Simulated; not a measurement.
# AlN (P6_3mc): V_N, q = +3, part 2 of 2

One charge state (+3) of a vacancy in AlN (P6_3mc), run in a cell of 72 host atoms with 1 N taken out.

Plane-wave PAW DFT, r2SCAN; relaxation and single points of a defect supercell at fixed charge in a uniform background.

So far: The starting structure; Relaxing the atoms, r2SCAN.

### 3. Single point on the relaxed structure

Level of this step: plane-wave PAW DFT, r2SCAN; single point of a charged defect supercell on the structure relaxed with r2SCAN; PAW set soft_1.

The relaxed structure is kept and the sampling changed to a 2×2×2 shifted mesh. This run also reports how far each state near the gap is spread.

The sampling is now a 2×2×2 shifted mesh.

qp3.point/input.yaml

```yaml
crystal:
  checkpoint: "../qp3.relax.run"
  host: checkpoint
total_charge: 3
basis:
  ecutwfc: 500
  xc_grid: 2
hamiltonian:
  xc: r2scan
  pseudopotentials: { kind: paw, paw: { folder: soft_1 } }
kpoints:
  mp_grid: { grid: [2, 2, 2], shift: [0.5, 0.5, 0.5] }
scf:
  occupations: { method: fermi_dirac, width: 0.01 }
  max_iter: 100
output:
  forces: true
  eigenvalues: true
  charged_corrections:
    epsilon: [4.49, 4.49, 4.72]
    static_epsilon: [8.15, 8.15, 9.65]
    defect_position: [0.555556, 0.444444, 0.440398]
  eigenstates: { localisation: true }
  populations: true
  band_densities: [{ bands: [v1, v1] }, { bands: [c1, c1] }]
  write_density: true
  write_potential: true
  volumetric_format: npy
checkpoint:
  read: "../qp3.relax.run"
  write: "../qp3.point.run"
  compress: false
  write_wavefunctions: false
  write_every: 100000
```

Command:

```sh
> dft run input.yaml --threads 4 --pin off --max-ram 7536MiB --backend cpu --events-out ev --progress --plain --runs-dir out
```

Numbers of over 12 decimals in the logs are rounded to 6 here.

The program printed:

```text
[...]
crystal.checkpoint: the structure is that of <dir>, a `relax` run, at its step 9: its result, under r2scan at a charge of 3 e; 71 atoms read, 0 with a starting moment; crystal.structure_sha256 for this input is
[...]
Crystal: 71 atoms, lattice volume = 715.709 Å³
Basis set: ecut = 500 eV, 18143 PW (Γ), exchange–correlation on 144×144×144 points (8 copies of the dense FFT grid, shifted against one another)
Bands: 211, of which v1, the nominal top of the filled ones, is band 140 counted from 1 (139 counted from 0)
Symmetry: 1 space group operations
[...]
k-points: 4 of 8 (time reversal used)
[...]
Stability of the state it starts from, as read at its close in the unpolarized treatment: not read negative (Ritz values of 1 − χ₀K, real part plus size of imaginary part, from 0.95 to 1.4, by its mixing steps under no symmetry)
[...]
SCF iter   6: F=-33060.674779 eV  HF=-33060.674779 eV  |F-HF|=9.04e-9  |Δ(HF+E_count)|=   4.26e-7  Δρ=2.84e-6  dr2=4.57e-8  dr2_τ=4.05e-9  ethr=3.57e-11  ⟨swp⟩=9.0  Hψ=5352  notcnv=0
SCF 1 converged in 6 iterations: F = -33060.674779 eV  dr2 = 4.57e-8
[...]
SCF converged after 6 iterations
Free energy (F): -33060.674779 eV
[...]
Internal energy: -33060.674779 eV  (E = F + TS)
E sigma→0 (E₀):  -33060.674779 eV
Fermi energy:    8.124914 eV
[...]
--- Forces (eV/Å), atoms counted from 1 ---
  atom   1  Al     0.03215797    -0.02782727    -0.00693615
  atom   2  Al    -0.01650844     0.00343641    -0.02111230
  [... 23 atoms left out ...]
  atom  26  Al    -0.01750897     0.00218939    -0.01869642
  [... 1 atom left out ...]
  atom  28  N     -0.02750618     0.04602325    -0.01698402
  [... 3 atoms left out ...]
  atom  32  N     -0.03147827     0.02862599     0.04251407
  atom  33  Al     0.03955018    -0.02785653    -0.02336584
  atom  34  Al    -0.02657211     0.01463824    -0.04948093
  atom  35  N     -0.04398820     0.03149762     0.02442227
  [... 3 atoms left out ...]
  atom  39  N     -0.03531841     0.01445808     0.02092536
  [... 17 atoms left out ...]
  atom  57  Al    -0.01433323     0.01671990    -0.01160497
  [... 1 atom left out ...]
  atom  59  N     -0.04709796     0.00230670    -0.01064088
  [... 3 atoms left out ...]
  atom  63  N     -0.04046051     0.01877476     0.04006278
  [... 8 atoms left out ...]
  max |Σ_I F_I| component: 6.07e-2 eV/Å
[...]
F Makov-Payne    = n/a  (the rows are of the electrons' constant alone; dft place-levels tells what screens the charge)
[...]
--- Band table (eV) ---
[...]
[... further k-points left out ...]
--- Löwdin populations: 71 sites ---
  site symbol       q [e]
     0     Al      1.8090
     1     Al      1.8086
  [... 23 atoms left out ...]
    25     Al      1.7968
  [... 1 atom left out ...]
    27      N      6.0684
  [... 3 atoms left out ...]
    31      N      6.0422
    32     Al      1.8207
    33     Al      1.7971
    34      N      6.0687
  [... 3 atoms left out ...]
    38      N      6.0420
  [... 17 atoms left out ...]
    56     Al      1.7969
  [... 1 atom left out ...]
    58      N      6.0685
  [... 3 atoms left out ...]
    62      N      6.0422
  [... 8 atoms left out ...]
  spilling = 0.008420 (of n_electrons = 280.000000)
--- Band densities, each state counted as filled ---
  window                                       electrons  max residual (eV)  cut levels
  bands: [v1, v1]                               2.000000             1.9e-9           1
  bands: [c1, c1]                               2.000000             5.6e-5           0
```

Run time: 71 s. Hardware: 4 threads of Arm Neoverse V1, shared host; peak memory 3.7 GiB; 4.7 min of CPU time.

In the SCF lines HF is the Harris–Foulkes energy and dr2 the Hartree energy of the density residual, in eV; the loop may stop once dr2 is under the threshold and the program's other checks hold. Hψ counts applications of the Hamiltonian.

Under r2SCAN at a 2×2×2 shifted mesh the largest force component on this structure is 0.06 eV/Å.

States next to the filling edge at the first k-point, on the run's own zero (eigenstates.tsv). The participation number counts the atoms that a state is spread over, of 71; bands count from 0.

| spin | band | energy (eV) | occupation | participation | largest share on | share |
| --- | --- | --- | --- | --- | --- | --- |
| both | 134 | 6.721 | 2.00 | 34.5 | N54 | 0.07 |
| both | 135 | 6.735 | 2.00 | 33.0 | N20 | 0.05 |
| both | 136 | 6.819 | 2.00 | 42.1 | N54 | 0.04 |
| both | 137 | 6.942 | 2.00 | 32.3 | N23 | 0.07 |
| both | 138 | 7.004 | 2.00 | 35.6 | N23 | 0.06 |
| both | 139 | 7.089 | 2.00 | 35.0 | N50 | 0.06 |
| both | 140 | 9.308 | 0.00 | 9.9 | Al34 | 0.18 |
| both | 141 | 12.465 | 0.00 | 10.1 | Al57 | 0.21 |
| both | 142 | 12.641 | 0.00 | 12.3 | Al34 | 0.21 |
| both | 143 | 12.788 | 0.00 | 28.0 | Al33 | 0.10 |
| both | 144 | 13.141 | 0.00 | 35.4 | Al33 | 0.09 |

Under r2SCAN at the first k-point of a 2×2×2 shifted mesh, the highest filled state is spread over 35 of 71 atoms, and the lowest empty one, 2.22 eV above it, is spread over 10 of 71 atoms.

Löwdin populations of the atoms near the centre, and their excess over far atoms of the same element, which can also hold differences between inequivalent host sites (the log counts sites from 0):

| atom | distance from the centre (Å) | electrons | excess |
| --- | --- | --- | --- |
| Al34 | 2.20 | 1.797 | -0.025 |
| Al26 | 2.20 | 1.797 | -0.025 |
| Al57 | 2.20 | 1.797 | -0.025 |
| Al33 | 2.49 | 1.821 | -0.001 |
| N35 | 3.04 | 6.069 | 0.002 |
| N39 | 3.04 | 6.042 | -0.025 |
| N28 | 3.04 | 6.068 | 0.002 |
| N59 | 3.04 | 6.068 | 0.002 |

Smooth density of the highest filled band in the ac plane at fractional y = 0.444, through the centre, with atoms of Al and N within 0.45 Å of it.

Ten steps, logarithmic in the rise over the least value, from '0' (0.00 × 1e-2 Å⁻³) to '9' (3.75 × 1e-2 Å⁻³), each cell a mean:
```
31257997420146664201469985
31247997420135564201358985
20136897420013343101258985
10024665310001221000246664
12212333100000000000123331
34431000111100000122110002
44431001233210000123210012
34431000233210000133210012
34431000122110000122200002
23320000011110001111000001
11102333110000000110123321
10124675310000000000246753
10125885210000000000148963
00014785200000000000137862
10025886310000000000147873
00013565200000000000135652
22211232111111111111113321
44431000122211111222210013
45531001233210001233320013
45532101233210001233321113
45532000123210001233210012
33320000011100000111100001
11113443210011110000134432
21246776420124443101357764
```
Columns run along a (9.2 Å), rows up along c (9.8 Å). Atoms in or near the plane, at fractional coordinates: Al at (0.22, 0.25), N at (0.22, 0.44), Al at (0.22, 0.75), N at (0.22, 0.94), Al at (0.56, 0.19), Al at (0.56, 0.76), N at (0.56, 0.95), Al at (0.89, 0.25), N at (0.89, 0.44), Al at (0.89, 0.75), N at (0.89, 0.94).

Smooth density of the lowest empty band in the ac plane at fractional y = 0.444, through the centre, with atoms of Al and N within 0.45 Å of it.

Values in Å⁻³, 13 rows by 16 columns, each cell a mean:
```
0.00 0.00 0.00 0.00 0.00 0.00 0.00 0.00 0.00 0.00 0.00 0.00 0.00 0.00 0.00 0.00
0.00 0.00 0.00 0.00 0.00 0.00 0.00 0.00 0.00 0.00 0.00 0.00 0.00 0.00 0.00 0.00
0.00 0.00 0.00 0.00 0.00 0.00 0.00 0.00 0.00 0.00 0.00 0.00 0.00 0.00 0.00 0.00
0.00 0.00 0.00 0.00 0.00 0.00 0.00 0.00 0.00 0.00 0.00 0.00 0.00 0.00 0.00 0.00
0.00 0.00 0.00 0.00 0.00 0.00 0.00 0.00 0.00 0.00 0.00 0.00 0.00 0.00 0.00 0.00
0.00 0.00 0.00 0.00 0.00 0.00 0.01 0.04 0.05 0.05 0.04 0.02 0.00 0.00 0.00 0.00
0.01 0.01 0.01 0.01 0.02 0.01 0.04 0.10 0.12 0.12 0.10 0.05 0.01 0.02 0.01 0.01
0.01 0.01 0.02 0.02 0.03 0.00 0.03 0.07 0.10 0.10 0.07 0.03 0.00 0.03 0.02 0.02
0.00 0.00 0.00 0.00 0.00 0.00 0.01 0.02 0.04 0.04 0.03 0.01 0.00 0.00 0.00 0.00
0.00 0.00 0.00 0.00 0.00 0.00 0.00 0.00 0.01 0.01 0.00 0.00 0.00 0.00 0.00 0.00
0.00 0.00 0.00 0.00 0.00 0.00 0.00 0.00 0.00 0.00 0.00 0.00 0.00 0.00 0.00 0.00
0.00 0.00 0.00 0.00 0.00 0.00 0.00 0.00 0.00 0.00 0.00 0.00 0.00 0.00 0.00 0.00
0.00 0.00 0.00 0.00 0.00 0.00 0.00 0.00 0.00 0.00 0.00 0.00 0.00 0.00 0.00 0.00
```
Columns run along a (9.2 Å), rows up along c (9.8 Å). Atoms in or near the plane, at fractional coordinates: Al at (0.22, 0.25), N at (0.22, 0.44), Al at (0.22, 0.75), N at (0.22, 0.94), Al at (0.56, 0.19), Al at (0.56, 0.76), N at (0.56, 0.95), Al at (0.89, 0.25), N at (0.89, 0.44), Al at (0.89, 0.75), N at (0.89, 0.94).

Electrostatic potential energy in the ac plane at fractional y = 0.444, through the centre, with atoms of Al and N within 0.45 Å of it. With pseudopotentials it is smooth inside the atoms' cores, unlike the true potential.

Ten even steps from '0' (-30 eV) to '9' (11 eV), each cell a mean:
```
87784004877871005877861017
98983003898982006988960017
99997337999997568999984359
99998668999987667999987678
89976776799866775899866766
89967997699868996799858985
89976886799866876899867976
99986666899986667999976667
99999888999999889999998889
99999999999999999999999999
87889999888899999988899999
76688768877889999887887688
77784003888899999888860027
98883002899999999999950017
99997336999999999999984359
99998778999999999999987678
99986666799998888999866766
89976997699986557999869986
89976996799867986799868976
99986666899868996799976667
99999888999875766899998889
99999999999987668899999999
87889999988899889888899999
76788778877786348877787689
```
Columns run along a (9.2 Å; values clipped at the 3rd and 97th percentile), rows up along c (9.8 Å). Atoms in or near the plane, at fractional coordinates: Al at (0.22, 0.25), N at (0.22, 0.44), Al at (0.22, 0.75), N at (0.22, 0.94), Al at (0.56, 0.19), Al at (0.56, 0.76), N at (0.56, 0.95), Al at (0.89, 0.25), N at (0.89, 0.44), Al at (0.89, 0.75), N at (0.89, 0.94).

From the caveats of place-levels on the r2SCAN run of this state at a 2×2×2 shifted mesh, each cut to its opening words:

- charge +3: it parts from the run that its charge is read beside by 3 carriers, of which the mean alone is read, by its potential at epsilon [4.49, 4.49, 4.72], taken for [...]
- charge +3: its alignment with the host at atomic sites is doubtful: the mean over the far sites moves by -0.1033 eV from their farther parts to their nearer, more than [...]
- charge +3: the far atoms show a dipole or second moment of the defect's charge, for which the correction takes or leaves out 0.11 eV: further moments aren't read, and the [...]

### 4. Results

```json
{"charge": "+3", "total moment": "none, the run has no spin polarisation", "energy gained in the first finished relaxation of this state as set up": "4.38 eV, from the randomly displaced start", "largest displacement from the ideal sites": "0.62 Å", "atoms nearest to the centre": "Al 2.20, Al 2.20, Al 2.20, Al 2.49, N 3.04, N 3.04, N 3.04, N 3.04, N 3.04, N 3.04, N 3.05, N 3.05, N 3.05, N 3.05 Å", "highest filled state at the first k-point": "spread over 35 of 71 atoms", "lowest empty state at the first k-point": "2.22 eV above it, spread over 10 of 71 atoms"}
```

What this shows: At charge +3 the cell relaxes by 4.38 eV from its start (a figure that depends in part on that start) in its first finished relaxation; after the last one (r2SCAN) atoms stand up to 0.62 Å from the ideal sites; at the first k-point the highest filled state is spread over 35 of 71 atoms and the lowest empty one lies 2.22 eV above it. place-levels (r2SCAN) holds charge +3 at 0 μB, and puts (+3/+2) at -0.26 eV above the valence top, with a gap of 5.30 eV. The energy fell by 4.383 eV from the randomly displaced start; against the sites as typed, Al33 ends farthest off, by 0.62 Å, once the mean shift is taken out. Against a neutral run at the same places, place-levels reads the difference in charge as narrow (1.36 Å where it is widest against the cell, wide from 1.38 Å); the carrier so read can be that of either run. Limits: r2SCAN makes the gap too small and tends to spread out bound carriers.

[Logs are printed without paths, hosts, clocks, repeated set-up lines and the standing remarks that a program may print on its own settings, such as how far it seeks lower states.]

[Hosts, paths, dates, database ids (printed as entryN), source tags and the programs' standing remarks are cut or masked in the printed files.]

[A defect's name tells the site on which it was built; relaxed atoms can leave that site.]

[For some hosts the program warned that the k-mesh of the response run may be too coarse for force constants and the static dielectric constant; such warnings are not shown here.]
